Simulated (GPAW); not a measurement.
# A GW chain in GPAW: Sr2GaSbO6 (I4/m)

How does a plane-wave GW calculation on Sr2GaSbO6 (I4/m) run from the first input to the gap?

Calculated with GPAW 26.7.0; LDA and many-body steps on it, plane waves.

This is a report of a sequence of runs, with most program output left out.

## 1. The structure

Symmetry: I4/m, No. 87, tetragonal system. The conventional cell has a = 5.595 Å, b = 5.595 Å, c = 8.106 Å, α = 90.00°, β = 90.00°, γ = 90.00°. Nearest to Sr lie 12 O at 2.61 to 3.07 Å. Ga has 6 O at 2.00 to 2.04 Å nearest. Nearest to Sb lie 6 O at 2.01 Å. Nearest to O lie 1 Ga at 2.00 Å and 1 Sb at 2.01 Å and 4 Sr at 2.61 to 3.07 Å. O has 1 Sb at 2.01 Å and 1 Ga at 2.04 Å and 4 Sr at 2.80 Å nearest. Farther neighbours and most contacts between anions are not listed.

Coordinates:

```cif
data_structure
_symmetry_space_group_name_H-M 'P 1'
_symmetry_Int_Tables_number 1
_cell_length_a 5.6636
_cell_length_b 5.6636
_cell_length_c 5.6636
_cell_angle_alpha 120.805
_cell_angle_beta 120.805
_cell_angle_gamma 88.612
_cell_volume 126.86
loop_
_atom_site_label
_atom_site_type_symbol
_atom_site_fract_x
_atom_site_fract_y
_atom_site_fract_z
_atom_site_occupancy
Sr1 Sr 0.75000 0.25000 0.50000 1
Sr2 Sr 0.25000 0.75000 0.50000 1
Ga3 Ga 0.00000 0.00000 0.00000 1
Sb4 Sb 0.50000 0.50000 0.00000 1
O5 O 0.79195 0.70861 0.50056 1
O6 O 0.29139 0.79195 0.08333 1
O7 O 0.70861 0.20805 0.91667 1
O8 O 0.20805 0.29139 0.49944 1
O9 O 0.74791 0.74791 0.00000 1
O10 O 0.25209 0.25209 0.00000 1
```

The cell and positions are those that the Materials Project relaxed with its own functionals (PBE, PBE+U or r2SCAN), kept fixed. Spin-orbit coupling is left out unless a step names it.

## 2. Ground state

This step: GPAW 26.7.0; DFT, LDA, plane waves, PAW.

The ground-state density comes first.

The input, run.py:

```python
import json
import numpy as np
from gpaw.mpi import world
from ase import Atoms
from gpaw import GPAW, PW, FermiDirac

atoms = Atoms(['Sr', 'Sr', 'Ga', 'Sb', 'O', 'O', 'O', 'O', 'O', 'O'],
    cell=[[-2.7972940000, 2.7972940000, 4.0529860000],
      [2.7972940000, -2.7972940000, 4.0529860000],
      [2.7972940000, 2.7972940000, -4.0529860000]],
    scaled_positions=[[0.7500000000, 0.2500000000, 0.5000000000],
      [0.2500000000, 0.7500000000, 0.5000000000],
      [0.0000000000, 0.0000000000, 0.0000000000],
      [0.5000000000, 0.5000000000, 0.0000000000],
      [0.7919480000, 0.7086130000, 0.5005610000],
      [0.2913870000, 0.7919480000, 0.0833333333],
      [0.7086130000, 0.2080520000, 0.9166666667],
      [0.2080520000, 0.2913870000, 0.4994390000],
      [0.7479080000, 0.7479080000, 0.0000000000],
      [0.2520920000, 0.2520920000, 0.0000000000]],
    pbc=(True, True, True))
calc = GPAW(mode=PW(600),
    xc='LDA',
    kpts={'size': (6, 6, 6), 'gamma': True},
    occupations=FermiDirac(0.001),
    nbands=-11,
    convergence={'density': 1e-6, 'bands': -3},
    maxiter=100,
    txt='gs.txt')
atoms.calc = calc
res = {'energy': atoms.get_potential_energy()}
kpts = calc.get_ibz_k_points()
res['kpts'] = kpts
res['eigenvalues'] = [calc.get_eigenvalues(kpt=k) for k in range(len(kpts))]
res['n_electrons'] = calc.get_number_of_electrons()
calc.write('gs.gpw')

if world.rank == 0:
    with open('result.json', 'w') as f:
        json.dump(res, f, default=lambda x: x.tolist())
```

Command:

```
mpirun -n 8 gpaw python run.py
```

The job ended after 3.4 min (8 MPI ranks of Arm Neoverse V1, shared host; peak memory 2.2 GiB).

This step gave:

* total energy: -71.3308 eV
* gap: 1.173 eV
* k of the valence top: 0, 0, 0.1667
* k of the conduction bottom: 0, 0, 0
* least direct gap: 1.176 eV

The gap is indirect, with the least direct gap 0.003 eV higher.

## 3. Bands along the symmetry lines

Levels along a band path, at the cheap level, show where the edges lie and whether the meshes to come will hold them.

The input, run.py:

```python
import json
import numpy as np
from gpaw.mpi import world
from gpaw import GPAW

path = [[0.000000, 0.000000, 0.000000],
    [0.000000, 0.000000, 0.062500],
    [0.000000, 0.000000, 0.125000],
    [0.000000, 0.000000, 0.187500],
    [0.000000, 0.000000, 0.250000],
    [0.000000, 0.000000, 0.312500],
    [0.000000, 0.000000, 0.375000],
    [0.000000, 0.000000, 0.437500],
    [0.000000, 0.000000, 0.500000],
    [0.031250, 0.031250, 0.468750],
    [0.062500, 0.062500, 0.437500],
    [0.093750, 0.093750, 0.406250],
    [0.125000, 0.125000, 0.375000],
    [0.156250, 0.156250, 0.343750],
    [0.187500, 0.187500, 0.312500],
    [0.218750, 0.218750, 0.281250],
    [0.250000, 0.250000, 0.250000],
    [0.218750, 0.281250, 0.218750],
    [0.187500, 0.312500, 0.187500],
    [0.156250, 0.343750, 0.156250],
    [0.125000, 0.375000, 0.125000],
    [0.093750, 0.406250, 0.093750],
    [0.062500, 0.437500, 0.062500],
    [0.031250, 0.468750, 0.031250],
    [0.000000, 0.500000, 0.000000],
    [0.000000, 0.437500, 0.000000],
    [0.000000, 0.375000, 0.000000],
    [0.000000, 0.312500, 0.000000],
    [0.000000, 0.250000, 0.000000],
    [0.000000, 0.187500, 0.000000],
    [0.000000, 0.125000, 0.000000],
    [0.000000, 0.062500, 0.000000],
    [0.000000, 0.000000, 0.000000],
    [0.062500, 0.062500, -0.062500],
    [0.125000, 0.125000, -0.125000],
    [0.187500, 0.187500, -0.187500],
    [0.250000, 0.250000, -0.250000],
    [0.312500, 0.312500, -0.312500],
    [0.375000, 0.375000, -0.375000],
    [0.437500, 0.437500, -0.437500],
    [0.500000, 0.500000, -0.500000],
    [0.483636, 0.516364, -0.483636],
    [0.467272, 0.532728, -0.467272],
    [0.450908, 0.549092, -0.450908],
    [0.434544, 0.565456, -0.434544],
    [0.418180, 0.581820, -0.418180],
    [0.401816, 0.598184, -0.401816],
    [0.385452, 0.614548, -0.385452],
    [0.369087, 0.630913, -0.369087],
    [-0.369087, 0.369087, 0.369087],
    [-0.322952, 0.322952, 0.322952],
    [-0.276816, 0.276816, 0.276816],
    [-0.230680, 0.230680, 0.230680],
    [-0.184544, 0.184544, 0.184544],
    [-0.138408, 0.138408, 0.138408],
    [-0.092272, 0.092272, 0.092272],
    [-0.046136, 0.046136, 0.046136],
    [0.000000, 0.000000, 0.000000],
    [0.000000, 0.000000, 0.500000],
    [-0.029772, 0.029772, 0.500000],
    [-0.059544, 0.059544, 0.500000],
    [-0.089316, 0.089316, 0.500000],
    [-0.119087, 0.119087, 0.500000],
    [-0.148859, 0.148859, 0.500000],
    [-0.178631, 0.178631, 0.500000],
    [-0.208403, 0.208403, 0.500000],
    [-0.238175, 0.238175, 0.500000],
    [0.500000, 0.500000, -0.238175],
    [0.500000, 0.500000, -0.270903],
    [0.500000, 0.500000, -0.303631],
    [0.500000, 0.500000, -0.336359],
    [0.500000, 0.500000, -0.369087],
    [0.500000, 0.500000, -0.401816],
    [0.500000, 0.500000, -0.434544],
    [0.500000, 0.500000, -0.467272],
    [0.500000, 0.500000, -0.500000]]
calc = GPAW('gs.gpw').fixed_density(kpts=path,
    symmetry='off',
    nbands=47,
    convergence={'bands': 43},
    txt='bands.txt')
res = {}
kpts = calc.get_ibz_k_points()
res['kpts'] = kpts
res['eigenvalues'] = [calc.get_eigenvalues(kpt=k) for k in range(len(kpts))]
res['n_electrons'] = calc.get_number_of_electrons()

if world.rank == 0:
    with open('result.json', 'w') as f:
        json.dump(res, f, default=lambda x: x.tolist())
```

Command:

```
mpirun -n 8 gpaw python run.py
```

It took 2.7 min on 8 MPI ranks; peak memory 2.3 GiB.

This step gave:

```
gap                        : 1.173 eV
k of the valence top       : 0, 0, 0.1875
k of the conduction bottom : 0, 0, 0
least direct gap           : 1.176 eV
```

The gap is 1.173 eV, as in the run before at this level.

The electronic bands at the labelled points (eV, zero at the top of the highest filled band):

| point | band 34 | band 35 | band 36 | band 37 | band 38 | band 39 | band 40 | band 41 |
| --- | --- | --- | --- | --- | --- | --- | --- | --- |
| Γ | -0.61 | -0.61 | 0.00 | 0.00 | 1.17 | 5.43 | 5.65 | 5.78 |
| halfway | -0.78 | -0.62 | -0.59 | 0.00 | 2.55 | 6.24 | 6.48 | 6.50 |
| X | -1.10 | -1.07 | -0.89 | -0.02 | 4.29 | 7.10 | 7.15 | 7.35 |
| halfway | -1.09 | -0.91 | -0.91 | -0.15 | 4.40 | 6.35 | 7.29 | 7.75 |
| P | -1.08 | -0.93 | -0.48 | -0.48 | 4.54 | 5.89 | 7.58 | 7.58 |
| halfway | -0.88 | -0.83 | -0.43 | -0.40 | 4.13 | 5.25 | 7.32 | 7.39 |
| N | -0.58 | -0.57 | -0.49 | -0.38 | 3.75 | 4.72 | 7.07 | 7.18 |
| halfway | -0.63 | -0.52 | -0.29 | -0.19 | 2.23 | 5.71 | 6.04 | 6.49 |
| Γ | -0.61 | -0.61 | 0.00 | 0.00 | 1.17 | 5.43 | 5.65 | 5.78 |
| halfway | -0.77 | -0.49 | -0.49 | -0.30 | 2.69 | 6.09 | 6.36 | 6.52 |
| M | -1.14 | -0.82 | -0.82 | -0.04 | 4.47 | 6.85 | 6.94 | 7.09 |
| halfway | -1.00 | -0.90 | -0.81 | -0.10 | 4.52 | 6.61 | 6.93 | 7.04 |
| S | -1.04 | -0.76 | -0.73 | -0.22 | 4.56 | 5.88 | 7.15 | 7.19 |
| jump to S0 | -1.04 | -0.76 | -0.73 | -0.22 | 4.56 | 5.88 | 7.15 | 7.19 |
| halfway | -0.61 | -0.51 | -0.47 | -0.16 | 2.60 | 5.97 | 6.46 | 6.50 |
| Γ | -0.61 | -0.61 | 0.00 | 0.00 | 1.17 | 5.43 | 5.65 | 5.78 |
| jump to X | -1.10 | -1.07 | -0.89 | -0.02 | 4.29 | 7.10 | 7.15 | 7.35 |
| halfway | -1.12 | -1.05 | -0.83 | -0.12 | 4.41 | 6.41 | 7.44 | 7.47 |
| R | -1.05 | -0.96 | -0.49 | -0.40 | 4.62 | 5.95 | 7.34 | 7.55 |
| jump to G | -1.05 | -0.96 | -0.49 | -0.40 | 4.62 | 5.95 | 7.34 | 7.55 |
| halfway | -0.90 | -0.87 | -0.83 | -0.16 | 4.57 | 6.39 | 7.00 | 7.16 |
| M | -1.14 | -0.82 | -0.82 | -0.04 | 4.47 | 6.85 | 6.94 | 7.09 |

## 4. Empty states on the mesh, 4×4×4 mesh, 160 bands

The sums over transitions need many empty states on a uniform mesh; this step solves for them.

The input, run.py:

```python
import json
import numpy as np
from gpaw.mpi import world
from gpaw import GPAW

calc = GPAW('gs.gpw').fixed_density(kpts={'size': (4, 4, 4), 'gamma': True},
    nbands=186,
    convergence={'bands': 160},
    txt='nscf.txt')
calc.write('full.gpw', mode='all')
res = {}
kpts = calc.get_ibz_k_points()
res['kpts'] = kpts
res['eigenvalues'] = [calc.get_eigenvalues(kpt=k) for k in range(len(kpts))]
res['n_electrons'] = calc.get_number_of_electrons()

if world.rank == 0:
    with open('result.json', 'w') as f:
        json.dump(res, f, default=lambda x: x.tolist())
```

Command:

```
mpirun -n 8 gpaw python run.py
```

The job ended after 1.9 min (8 MPI ranks; peak memory 2.3 GiB; 15 min of CPU time).

This step gave:

```yaml
gap: 1.175 eV
k_of_the_valence_top: 0, 0, 0.25
k_of_the_conduction_bottom: 0, 0, 0
least_direct_gap: 1.176 eV
k_points_computed: 36
lowest_point_of_the_top_converged_band_above_the_valence_top: 48.56 eV
```

On this mesh the gap is 1.175 eV.

## 5. Screening and self-energy, 4×4×4 mesh, 150 bands, screening to 65 eV

G0W0 replaces the xc potential by the self-energy, built once from these orbitals. Only a window of levels is corrected, while the sums run over the empty bands that the input names.

This step: G0W0 on LDA, plane waves, PAW.

The input, run.py:

```python
import json
import numpy as np
from gpaw.mpi import world
from gpaw.response.g0w0 import G0W0

gw = G0W0('full.gpw',
    filename='gw',
    kpts=[0, 1],
    bands=(35, 39),
    ecut=65,
    nbands=150,
    integrate_gamma='WS',
    ppa=True)
gw.calculate()
res = {mode: {k: v for k, v in r.items() if k != 'sigma_eskwn'}
       for mode, r in gw.all_results.items()}

if world.rank == 0:
    with open('result.json', 'w') as f:
        json.dump(res, f, default=lambda x: x.tolist())
```

Command:

```
mpirun -n 8 gpaw python run.py
```

It took 6.8 min on 8 MPI ranks; peak memory 4.9 GiB.

Numbers from this step:

* G0W0 gap on the points computed: 2.897 eV
* least direct G0W0 gap on the computed points: 2.897 eV
* Z at the valence top: 0.7837
* Z at the conduction bottom: 0.8218
* starting gap on the mesh: 1.175 eV
* k of the valence top: 0, 0, 0
* k of the conduction bottom: 0, 0, 0

The gap on the mesh goes from 1.17 eV to 2.90 eV, a correction of +1.72 eV.

Limits: finite bands, cutoff and mesh; no spin-orbit coupling. v1 is the top filled band, c1 the lowest empty one. Levels before and after the correction, in eV, zero at the valence-band top of each column:

|  | conduction bottom | valence top |
| --- | --- | --- |
| Kohn-Sham | 1.17 | 0.00 |
| G0W0 | 2.90 | 0.00 |

|  | level | energy (eV) |
| --- | --- | --- |
| Kohn-Sham | Γ v2-v1 | -0.001 |
| Kohn-Sham | Γ c1 | 1.175 |
| Kohn-Sham | Γ c2 | 5.435 |
| G0W0 | Γ v2-v1 | 0.000 |
| G0W0 | Γ c1 | 2.897 |
| G0W0 | Γ c2 | 7.336 |

## 6. Where the time went

Times are wall times on 8 MPI ranks of Arm Neoverse V1, shared host, good to a factor of about two.

| step | time | share | memory (GiB) |
| --- | --- | --- | --- |
| ground state | 3.4 min | 23 % | 2.2 |
| bands along the symmetry lines | 2.7 min | 18 % | 2.3 |
| empty states on the mesh | 1.9 min | 13 % | 2.3 |
| screening and self-energy | 6.8 min | 46 % | 4.9 |

## 7. Outcome

```json
{
  "LDA gap": "1.17 eV, indirect (only 3 meV under the direct gap)",
  "G0W0 gap on the mesh": "2.90 eV",
  "GW settings": "4×4×4 mesh, 150 bands, screening to 65 eV, Godby-Needs plasmon pole",
  "known limits": "not at the basis limit; no spin-orbit coupling"
}
```

**Reading.** G0W0 moves the gap on the mesh from 1.17 eV to 2.90 eV (+1.72 eV), with Z of 0.78 and 0.82 at the edges. Only 2 of the mesh's irreducible points were corrected, so a valley elsewhere could overtake. The dearest step here is «screening and self-energy». Bands and cutoff are finite, so the gap is not at the basis limit. The miss can reach some tenths of an eV and take either sign; the mesh is an error of its own. These stock PAW sets were not made for GW; the filled d or f shell of Ga lies in the frozen core, which bears on start and correction. In the G0W0 run levels were corrected at 2 k points alone, so a gap called «on the mesh» is the least over those, and an edge elsewhere would be missed. The many-body steps are scalar-relativistic: spin-orbit coupling is not in them.

[Paths, hosts, dates, memory and timing lines, banners, echoed tables and standing remarks are left out of the program output.]

[Logs are printed without paths, hosts, clocks, repeated set-up lines and the standing remarks that a program may print on its own settings, such as how far it seeks lower states.]

[Runs of the session that timed out or met a known fault of the program may be left out.]

[Hosts, paths, dates, database ids (printed as entryN), source tags and the programs' standing remarks are cut or masked in the printed files.]
